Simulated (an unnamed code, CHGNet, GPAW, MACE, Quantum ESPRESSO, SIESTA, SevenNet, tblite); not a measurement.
## CsCl-type MgTl, displaced supercell (54 atoms): runs against a plane-wave reference

The cell holds 54 atoms: 27 Mg and 27 Tl. Cell: a = 10.884 Å, b = 10.884 Å, c = 10.884 Å, α = 90.0°, β = 90.0°, γ = 90.0°. It derives from MgTl (CsCl-type), repeated 3×3×3. CsCl-type MgTl (a = 3.628 Å), 3 x 3 x 3 conventional cells; every coordinate displaced by a Gaussian of 0.05 Å. Then every atom was moved at random, 0.03 Å r.m.s. a Cartesian component.

Geometry: as built.

The reference, a calculation:

- method: Kohn-Sham DFT, PBE, SSSP efficiency 1.3.0 pseudopotentials, plane waves (Quantum ESPRESSO 7.5); sssp-pbe-1.3.0-efficiency, cutoffs 45/360 Ry, Γ point
- r.m.s. force component: 0.128 eV/Å
- longest force: 0.5535 eV/Å
- pressure: 5.686 GPa
- time: 1.8 min on 4 MPI ranks of Arm Neoverse V1, shared host
- CPU time: 7.3 min

Runs, in no order:
A. SIESTA PBE, DZP, shift 0.01 Ry, mesh 500 Ry: Kohn-Sham DFT, PBE, PseudoDojo 0.4.1 norm-conserving pseudopotentials (converted to PSML), numerical atomic orbitals (DZP), diagonalisation
B. QE PBE, sssp-1.3.0-efficiency, 25/200 Ry: Kohn-Sham DFT, PBE, SSSP efficiency 1.3.0 pseudopotentials, plane waves
C. SIESTA PBE, DZP, shift 0.01 Ry, mesh 200 Ry: Kohn-Sham DFT, PBE, PseudoDojo 0.4.1 norm-conserving pseudopotentials (converted to PSML), numerical atomic orbitals (DZP), diagonalisation
D. SIESTA PBE, DZ, shift 0.01 Ry, mesh 500 Ry: Kohn-Sham DFT, PBE, PseudoDojo 0.4.1 norm-conserving pseudopotentials (converted to PSML), numerical atomic orbitals (DZ), diagonalisation

The database entry behind the starting cell differs from later determinations by our own check (0.1 to 0.3 % short, probably kX units), so it need not match the best structure at ambient conditions.

Q: Order them from the smallest to the largest r.m.s. force difference.

B, A, C, D.

| run | Δ force, r.m.s. (meV/Å) | share of r.m.s. force (%) | CPU time |
| --- | --- | --- | --- |
| B. QE PBE, sssp-1.3.0-efficiency, 25/200 Ry | 0.914 | 0.714 | 3 min |
| A. SIESTA PBE, DZP, shift 0.01 Ry, mesh 500 Ry | 34.6 | 27.0 | – |
| C. SIESTA PBE, DZP, shift 0.01 Ry, mesh 200 Ry | 51.8 | 40.4 | – |
| D. SIESTA PBE, DZ, shift 0.01 Ry, mesh 500 Ry | 89.0 | 69.5 | – |

The electron count is odd in these runs, and they have no spin polarisation, so the unpaired electron is spread evenly over both spins. The electronic-structure runs sample only Γ, in a cell whose shortest periodic width is 11 Å, which is coarse for a cell with partly filled levels.

[Hosts, paths, dates, database ids (printed as entryN), source tags and the programs' standing remarks are cut or masked in the printed files.]
